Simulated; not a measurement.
# BeS: what the settings do to the optical spectrum

Aim: to see which settings the spectrum of BeS depends on, and what each costs. The cell comes from an older database entry, whose edges can differ from later determinations, mostly by under a per cent.

Main program and level: unnamed code; DFT, PBEsol, plane-wave PAW, default files, scalar-relativistic, independent-particle optical response without local fields.

The database entry behind the starting cell differs from later determinations by our own check (0.1 to 0.3 % short, probably kX units), so it need not match the best structure at ambient conditions.

## 1. The starting structure

The structure is cubic, space group F-43m (No. 216). The conventional cell has a = 4.850 Å, b = 4.850 Å, c = 4.850 Å, α = 90.00°, β = 90.00°, γ = 90.00°. Nearest to S lie 4 Be at 2.10 Å. Nearest to Be lie 4 S at 2.10 Å. Farther neighbours and most contacts between anions are not listed.

Structure file:

```cif
data_structure
_symmetry_space_group_name_H-M 'F-43m'
_symmetry_Int_Tables_number 216
_cell_length_a 4.8500
_cell_length_b 4.8500
_cell_length_c 4.8500
_cell_angle_alpha 90.000
_cell_angle_beta 90.000
_cell_angle_gamma 90.000
_cell_volume 114.08
loop_
_atom_site_label
_atom_site_type_symbol
_atom_site_symmetry_multiplicity
_atom_site_Wyckoff_symbol
_atom_site_fract_x
_atom_site_fract_y
_atom_site_fract_z
_atom_site_occupancy
S1 S 4 c 0.25000 0.25000 0.25000 1
Be1 Be 4 a 0.00000 0.00000 0.00000 1
```

## 2. Spectrum

With the density converged, the vertical transitions are summed over the zone.

input.yaml

```yaml
crystal:
  lattice:
    - [0.0, 2.425, 2.425]
    - [2.425, 0.0, 2.425]
    - [2.425, 2.425, 0.0]
  atoms:
    - { symbol: S, position: [0.75, 0.75, 0.75] }
    - { symbol: Be, position: [0.0, 0.0, 0.0] }
kpoints:
  mp_grid: { grid: [9, 9, 9] }
scf:
  occupations: { method: fixed }
hamiltonian:
  xc: pbesol
  pseudopotentials: { kind: paw }
output:
  optics:
    e_range: [0, 14]
    de: 0.05
    sigma: 0.1
    nscf_kmesh: { grid: [8, 8, 8] }
    bands: { spectra_wanted_up_to: 14 }
```

Started as:

```console
dft run input.yaml --threads 4 --pin off --max-ram 8192MiB --backend cpu --events-out ev --progress --plain --runs-dir out
```

Numbers of over 12 decimals in the logs are rounded to 6 here.

Log:

```text
[...]
Crystal: 2 atoms, lattice volume = 28.521 Å³
Basis set: ecut = 420 eV, 537 PW (Γ)
Bands: 8, of which v1, the nominal top of the filled ones, is band 4 counted from 1 (3 counted from 0)
[...]
Space group: F-43m (ITA 216), of the structure as read, at distance tolerance 3.1e-5 Å
k-points: 35 of 729 (time reversal used)
[...]
preconditioner: auto → none  [insulator: Δε(μ)=2.980 eV  Ē_g=12.694 eV  n_scr=0 (ndim 8)  ℏωp=19.7 eV  f_vac=0.000  ε∞_Penn≈3.4]
[...]
SCF 1 converged in 8 iterations: F = -977.443607 eV  dr2 = 2.39e-12
[...]
SCF converged after 8 iterations
Free energy (F): -977.443607 eV
[...]
Fermi energy:    5.301457 eV
[...]
(head of the table of spectra)
# eps_inf(xx yy zz) = 5.876470 5.876470 5.876470
# eps_inf_bands = all
# eps_inf_summed_bands(xx yy zz) = 5.862611 5.862611 5.862611
# eps_inf_completed(xx yy zz) = 5.876470 5.876470 5.876470
# k_sum = mesh_cells
# eps2_relative_error = 0.0019
# eps_inf_relative_error = 0.0040
# f_sum_n_eff(xx yy zz) = 6.791465 6.791465 6.791465 of n_electrons = 8.000000
# f_sum_n_eff_momentum_only(xx yy zz) = 8.844577 8.844577 8.844577
# n_bands = 15
# n_bands_set_by = photon_energy
# valid_up_to_ev = 21.080794
# evaluated_top_ev = 38.250000
# all_electron_strengths = true
# band_completion = completed
# lanczos_steps = 5
# wanted_up_to_ev = 14.000000
# change_inside_cells = 0.0000 (estimated)
```

Elapsed: 4.3 s, on 4 threads of Intel Xeon at 2.50GHz (Skylake/Cascade Lake), shared host; peak memory 0.44 GiB; 14 s of CPU time.

Numbers from this step:

```
electronic dielectric constant ε∞, mean over x, y and z (by symmetry where fewer were run) : 5.876
absorption onset, first axis (α over 10⁴ cm⁻¹, or the direct gap if that lies higher)      : 5.583 eV
main peak of Im epsilon, first axis                                                        : 6.855 eV
least direct gap on the mesh                                                               : 5.583 eV
bands summed                                                                               : 15
spectra valid up to                                                                        : 21.08 eV
program's estimate of the k-sum error in Im epsilon                                        : 0.19 %
electrons in the f-sum                                                                     : 6.791
```

Table of Im ε, any direction by photon energy; read off at these points:

photon energy (eV), Im ε, any direction and a bar:
```
     5.00        0.0 
     5.50        1.2 #
     6.00       11.8 #############
     6.50       18.8 #####################
     6.85       26.8 ##############################
     7.00       20.6 #######################
     7.50       15.1 #################
     8.00       10.7 ############
     8.50        8.1 #########
     9.00        5.8 #######
     9.50        4.4 #####
    10.00        3.3 ####
    10.50        2.6 ###
    11.00        2.4 ###
    11.50        2.2 ##
    12.00        1.8 ##
    12.50        1.7 ##
    13.00        1.5 ##
    13.50        1.1 #
    14.00        1.0 #
```

The Im ε, any direction has its highest peak at 6.85 eV. 

## 3. Scissors of 0.4 eV

A scissors shift moves all empty bands up rigidly, as a cheap stand-in for the quasiparticle correction.

input.yaml, as its differences from that of step 2:

```diff
@@ -20,2 +20,3 @@
     sigma: 0.1
+    scissors: 0.4
     nscf_kmesh: { grid: [8, 8, 8] }
```

Log:

```text
[...]
Crystal: 2 atoms, lattice volume = 28.521 Å³
Basis set: ecut = 420 eV, 537 PW (Γ)
Bands: 8, of which v1, the nominal top of the filled ones, is band 4 counted from 1 (3 counted from 0)
[...]
k-points: 35 of 729 (time reversal used)
[...]
SCF 1 converged in 8 iterations: F = -977.443607 eV  dr2 = 2.39e-12
[...]
SCF converged after 8 iterations
Free energy (F): -977.443607 eV
[...]
Fermi energy:    5.301457 eV
[...]
(head of the table of spectra)
# eps_inf(xx yy zz) = 5.629204 5.629204 5.629204
# eps_inf_bands = all
# eps_inf_summed_bands(xx yy zz) = 5.615471 5.615471 5.615471
# eps_inf_completed(xx yy zz) = 5.629204 5.629204 5.629204
# k_sum = mesh_cells
# eps2_relative_error = 0.0019
# eps_inf_relative_error = 0.0040
# f_sum_n_eff(xx yy zz) = 6.791465 6.791465 6.791465 of n_electrons = 8.000000
# f_sum_n_eff_momentum_only(xx yy zz) = 8.844577 8.844577 8.844577
# n_bands = 15
# n_bands_set_by = photon_energy
# valid_up_to_ev = 21.480794
# evaluated_top_ev = 38.650000
# all_electron_strengths = true
# band_completion = completed
# lanczos_steps = 5
# wanted_up_to_ev = 14.000000
# change_inside_cells = 0.0000 (estimated)
```

The job ended after 4.7 s (4 threads; peak memory 0.44 GiB).

This step gave:

| Item | Value |
| --- | --- |
| electronic dielectric constant ε∞, mean over x, y and z (by symmetry where fewer were run) | 5.629 |
| absorption onset, first axis (α over 10⁴ cm⁻¹, or the direct gap if that lies higher) | 5.983 eV |
| main peak of Im epsilon, first axis | 7.255 eV |
| least direct gap on the mesh | 5.983 eV |
| spectra valid up to | 21.48 eV |

The runs together. The Im ε by photon energy; read off at these points:

```
photon energy (eV)  base run  scissors of 0.4 eV
              5.00         0                   0
              5.50      1.19                   0
              6.00      11.8                3.42
              6.50      18.8                12.6
              6.85      26.8                17.9
              7.00      20.6                20.7
              7.25      13.5                26.8
              7.50      15.1                16.1
              8.00      10.7                14.0
              8.50      8.07                10.5
              9.00      5.83                7.53
              9.50      4.40                5.49
             10.00      3.34                4.16
             10.50      2.60                3.17
             11.00      2.41                2.48
             11.50      2.17                2.54
             12.00      1.80                2.09
             12.50      1.70                1.73
             13.00      1.47                1.70
             13.50      1.14                1.39
             14.00     0.965                1.09
```

ε∞ goes from 5.88 to 5.63, the least direct gap goes from 5.58 to 5.98 eV, the onset goes from 5.58 to 5.98 eV and the main peak goes from 6.86 to 7.26 eV, at about the same cost.

## 4. Scissors of 0.8 eV

The gap is opened by hand; the transitions move up and the static response falls.

input.yaml, as its differences from that of step 3:

```diff
@@ -20,3 +20,3 @@
     sigma: 0.1
-    scissors: 0.4
+    scissors: 0.8
     nscf_kmesh: { grid: [8, 8, 8] }
```

Log:

```text
[...]
Crystal: 2 atoms, lattice volume = 28.521 Å³
Basis set: ecut = 420 eV, 537 PW (Γ)
Bands: 8, of which v1, the nominal top of the filled ones, is band 4 counted from 1 (3 counted from 0)
[...]
k-points: 35 of 729 (time reversal used)
[...]
SCF 1 converged in 8 iterations: F = -977.443607 eV  dr2 = 2.39e-12
[...]
SCF converged after 8 iterations
Free energy (F): -977.443607 eV
[...]
Fermi energy:    5.301457 eV
[...]
(head of the table of spectra)
# eps_inf(xx yy zz) = 5.406872 5.406872 5.406872
# eps_inf_bands = all
# eps_inf_summed_bands(xx yy zz) = 5.391391 5.391391 5.391391
# eps_inf_completed(xx yy zz) = 5.406872 5.406872 5.406872
# k_sum = mesh_cells
# eps2_relative_error = 0.0019
# eps_inf_relative_error = 0.0042
# f_sum_n_eff(xx yy zz) = 6.766190 6.766190 6.766190 of n_electrons = 8.000000
# f_sum_n_eff_momentum_only(xx yy zz) = 8.788293 8.788293 8.788293
# n_bands = 14
# n_bands_set_by = photon_energy
# valid_up_to_ev = 16.840456
# evaluated_top_ev = 36.200000
# all_electron_strengths = true
# band_completion = completed
# lanczos_steps = 5
# wanted_up_to_ev = 14.000000
# change_inside_cells = 0.0001 (estimated)
```

Elapsed: 4.6 s, on 4 threads; peak memory 0.43 GiB.

This step gave:

```
electronic dielectric constant ε∞, mean over x, y and z (by symmetry where fewer were run) : 5.407
absorption onset, first axis (α over 10⁴ cm⁻¹, or the direct gap if that lies higher)      : 6.383 eV
main peak of Im epsilon, first axis                                                        : 7.655 eV
least direct gap on the mesh                                                               : 6.383 eV
bands summed                                                                               : 14
spectra valid up to                                                                        : 16.84 eV
electrons in the f-sum                                                                     : 6.766
```

The runs together. The Im ε by photon energy; read off at these points:

```
photon energy (eV)  base run  scissors of 0.8 eV
              5.00         0                   0
              5.50      1.19                   0
              6.00      11.8                   0
              6.50      18.8                5.59
              6.85      26.8                12.3
              7.00      20.6                13.4
              7.50      15.1                23.0
              7.65      13.3                26.8
              8.00      10.7                14.0
              8.50      8.07                12.6
              9.00      5.83                10.1
              9.50      4.40                7.06
             10.00      3.34                5.17
             10.50      2.60                3.93
             11.00      2.41                3.01
             11.50      2.17                2.34
             12.00      1.80                2.50
             12.50      1.70                2.05
             13.00      1.47                1.69
             13.50      1.14                1.66
             14.00     0.965                1.32
```

ε∞ goes from 5.88 to 5.41, the least direct gap goes from 5.58 to 6.38 eV, the onset goes from 5.58 to 6.38 eV and the main peak goes from 6.86 to 7.66 eV, at about the same cost.

## 5. Scissors of 1.2 eV

input.yaml, as its differences from that of step 4:

```diff
@@ -20,3 +20,3 @@
     sigma: 0.1
-    scissors: 0.8
+    scissors: 1.2
     nscf_kmesh: { grid: [8, 8, 8] }
```

Log:

```text
[...]
Crystal: 2 atoms, lattice volume = 28.521 Å³
Basis set: ecut = 420 eV, 537 PW (Γ)
Bands: 8, of which v1, the nominal top of the filled ones, is band 4 counted from 1 (3 counted from 0)
[...]
k-points: 35 of 729 (time reversal used)
[...]
SCF 1 converged in 8 iterations: F = -977.443607 eV  dr2 = 2.39e-12
[...]
SCF converged after 8 iterations
Free energy (F): -977.443607 eV
[...]
Fermi energy:    5.301457 eV
[...]
(head of the table of spectra)
# eps_inf(xx yy zz) = 5.205396 5.205396 5.205396
# eps_inf_bands = all
# eps_inf_summed_bands(xx yy zz) = 5.190067 5.190067 5.190067
# eps_inf_completed(xx yy zz) = 5.205396 5.205396 5.205396
# k_sum = mesh_cells
# eps2_relative_error = 0.0019
# eps_inf_relative_error = 0.0042
# f_sum_n_eff(xx yy zz) = 6.766190 6.766190 6.766190 of n_electrons = 8.000000
# f_sum_n_eff_momentum_only(xx yy zz) = 8.788293 8.788293 8.788293
# n_bands = 14
# n_bands_set_by = photon_energy
# valid_up_to_ev = 17.240456
# evaluated_top_ev = 36.600000
# all_electron_strengths = true
# band_completion = completed
# lanczos_steps = 5
# wanted_up_to_ev = 14.000000
# change_inside_cells = 0.0000 (estimated)
```

Run time: 3.9 s. Hardware: 4 threads; peak memory 0.43 GiB; 12 s of CPU time.

This step gave:

| Quantity | Value |
| --- | --- |
| electronic dielectric constant ε∞, mean over x, y and z (by symmetry where fewer were run) | 5.205 |
| absorption onset, first axis (α over 10⁴ cm⁻¹, or the direct gap if that lies higher) | 6.783 eV |
| main peak of Im epsilon, first axis | 8.055 eV |
| least direct gap on the mesh | 6.783 eV |
| spectra valid up to | 17.24 eV |

The runs together. The Im ε by photon energy; read off at these points:

```
photon energy (eV)  base run  scissors of 1.2 eV
              5.00         0                   0
              5.50      1.19                   0
              6.00      11.8                   0
              6.50      18.8             0.00280
              6.85      26.8                4.55
              7.00      20.6                7.58
              7.50      15.1                14.8
              8.00      10.7                25.8
              8.50      8.07                13.3
              9.00      5.83                11.8
              9.50      4.40                9.29
             10.00      3.34                6.66
             10.50      2.60                4.91
             11.00      2.41                3.72
             11.50      2.17                2.84
             12.00      1.80                2.23
             12.50      1.70                2.40
             13.00      1.47                2.01
             13.50      1.14                1.68
             14.00     0.965                1.60
```

ε∞ goes from 5.88 to 5.21, the least direct gap goes from 5.58 to 6.78 eV, the onset goes from 5.58 to 6.78 eV and the main peak goes from 6.86 to 8.06 eV, at about the same cost.

## 6. Scissors of 1.6 eV

input.yaml, as its differences from that of step 5:

```diff
@@ -20,3 +20,3 @@
     sigma: 0.1
-    scissors: 1.2
+    scissors: 1.6
     nscf_kmesh: { grid: [8, 8, 8] }
```

Log:

```text
[...]
Crystal: 2 atoms, lattice volume = 28.521 Å³
Basis set: ecut = 420 eV, 537 PW (Γ)
Bands: 8, of which v1, the nominal top of the filled ones, is band 4 counted from 1 (3 counted from 0)
[...]
k-points: 35 of 729 (time reversal used)
[...]
SCF 1 converged in 8 iterations: F = -977.443607 eV  dr2 = 2.39e-12
[...]
SCF converged after 8 iterations
Free energy (F): -977.443607 eV
[...]
Fermi energy:    5.301457 eV
[...]
(head of the table of spectra)
# eps_inf(xx yy zz) = 5.022091 5.022091 5.022091
# eps_inf_bands = all
# eps_inf_summed_bands(xx yy zz) = 5.006910 5.006910 5.006910
# eps_inf_completed(xx yy zz) = 5.022091 5.022091 5.022091
# k_sum = mesh_cells
# eps2_relative_error = 0.0019
# eps_inf_relative_error = 0.0042
# f_sum_n_eff(xx yy zz) = 6.766190 6.766190 6.766190 of n_electrons = 8.000000
# f_sum_n_eff_momentum_only(xx yy zz) = 8.788293 8.788293 8.788293
# n_bands = 14
# n_bands_set_by = photon_energy
# valid_up_to_ev = 17.640456
# evaluated_top_ev = 37.000000
# all_electron_strengths = true
# band_completion = completed
# lanczos_steps = 5
# wanted_up_to_ev = 14.000000
# change_inside_cells = 0.0000 (estimated)
```

Wall time 4.5 s (4 threads); peak memory 0.43 GiB; 14 s of CPU time.

Numbers from this step:

| Quantity | Value |
| --- | --- |
| electronic dielectric constant ε∞, mean over x, y and z (by symmetry where fewer were run) | 5.022 |
| absorption onset, first axis (α over 10⁴ cm⁻¹, or the direct gap if that lies higher) | 7.183 eV |
| main peak of Im epsilon, first axis | 8.455 eV |
| least direct gap on the mesh | 7.183 eV |
| spectra valid up to | 17.64 eV |

The runs together. Im ε against photon energy; read off at these points:

```
photon energy (eV)  base run  scissors of 1.6 eV
              5.00         0                   0
              5.50      1.19                   0
              6.00      11.8                   0
              6.50      18.8                   0
              6.85      26.8              2.1e-4
              7.00      20.6               0.129
              7.50      15.1                9.88
              8.00      10.7                16.9
              8.50      8.07                26.2
              9.00      5.83                14.0
              9.50      4.40                11.2
             10.00      3.34                8.57
             10.50      2.60                6.25
             11.00      2.41                4.65
             11.50      2.17                3.52
             12.00      1.80                2.71
             12.50      1.70                2.24
             13.00      1.47                2.29
             13.50      1.14                1.90
             14.00     0.965                1.68
```

ε∞ goes from 5.88 to 5.02, the least direct gap goes from 5.58 to 7.18 eV, the onset goes from 5.58 to 7.18 eV and the main peak goes from 6.86 to 8.46 eV, at about the same cost.

[end of part 1 of 2]

[Logs are printed without paths, hosts, clocks, repeated set-up lines and the standing remarks that a program may print on its own settings, such as how far it seeks lower states.]

[Hosts, paths, dates, database ids (printed as entryN), source tags and the programs' standing remarks are cut or masked in the printed files.]
